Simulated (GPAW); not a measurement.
Two runs on PbI2 (P-3m1).

Symmetry: P-3m1, No. 164, trigonal system. The conventional cell has a = 4.555 Å, b = 4.555 Å, c = 6.977 Å, α = 90.00°, β = 90.00°, γ = 120.00°. Nearest to Pb lie 6 I at 3.21 Å. Nearest to I lie 3 Pb at 3.21 Å. Farther neighbours and most contacts between anions are not listed.

```xyz
3
Lattice="4.5550 0.0000 0.0000 -2.2775 3.9447 0.0000 0.0000 0.0000 6.9770" Properties=species:S:1:pos:R:3 pbc="T T T"
Pb    0.0000    0.0000    0.0000
I     0.0000    2.6298    1.8489
I     2.2775    1.3149    5.1281
```

The cell and positions come from the Crystallography Open Database and are kept as given unless a step says otherwise. Spin-orbit coupling is left out unless a run names it.

The first (GPAW, G0W0 on PBE, PAW, 3×3×4 mesh, 284 bands, screening to 100 eV, Godby-Needs plasmon pole) moved the gap on the mesh from 2.20 eV to 3.05 eV.

What gap does the second give (GPAW, G0W0 on PBE, PAW, 3×3×4 mesh, 284 bands, screening to 100 eV, full frequency, Hilbert transform)?

3.06 eV, that is +0.01 eV from the first. These two treatments agree here; that need not hold for other pole counts or grids.

These stock PAW sets were not made for GW; the filled d or f shell of I lies in the frozen core, which bears on start and correction.

In the G0W0 run levels were corrected at 2 k points alone, so a gap called «on the mesh» is the least over those, and an edge elsewhere would be missed.

Wall times in the study that this comes from, which may hold more runs than are used here (GPAW, PBE, PbI2, 3 atoms, k-mesh 3×3×4, cutoff 450 eV), all on 4 MPI ranks of Intel Xeon Platinum 8375C at 2.90GHz (Ice Lake), shared host:

| run | bands | screening cutoff | frequencies | wall time |
| --- | --- | --- | --- | --- |
| states at fixed density | 294 | – | – | 39 s |
| G0W0 | 284 | 100 eV | plasmon pole | 2.2 min |
| G0W0 | 284 | 100 eV | full frequency | 4 min |

Each time is that of one step. Some steps read the files of earlier runs, which need not all be listed here.

[Paths, hosts, dates, memory and timing lines, banners, echoed tables and standing remarks are left out of the program output.]

[Logs are printed without paths, hosts, clocks, repeated set-up lines and the standing remarks that a program may print on its own settings, such as how far it seeks lower states.]

[Runs of the session that timed out or met a known fault of the program may be left out.]

[Hosts, paths, dates, database ids (printed as entryN), source tags and the programs' standing remarks are cut or masked in the printed files.]
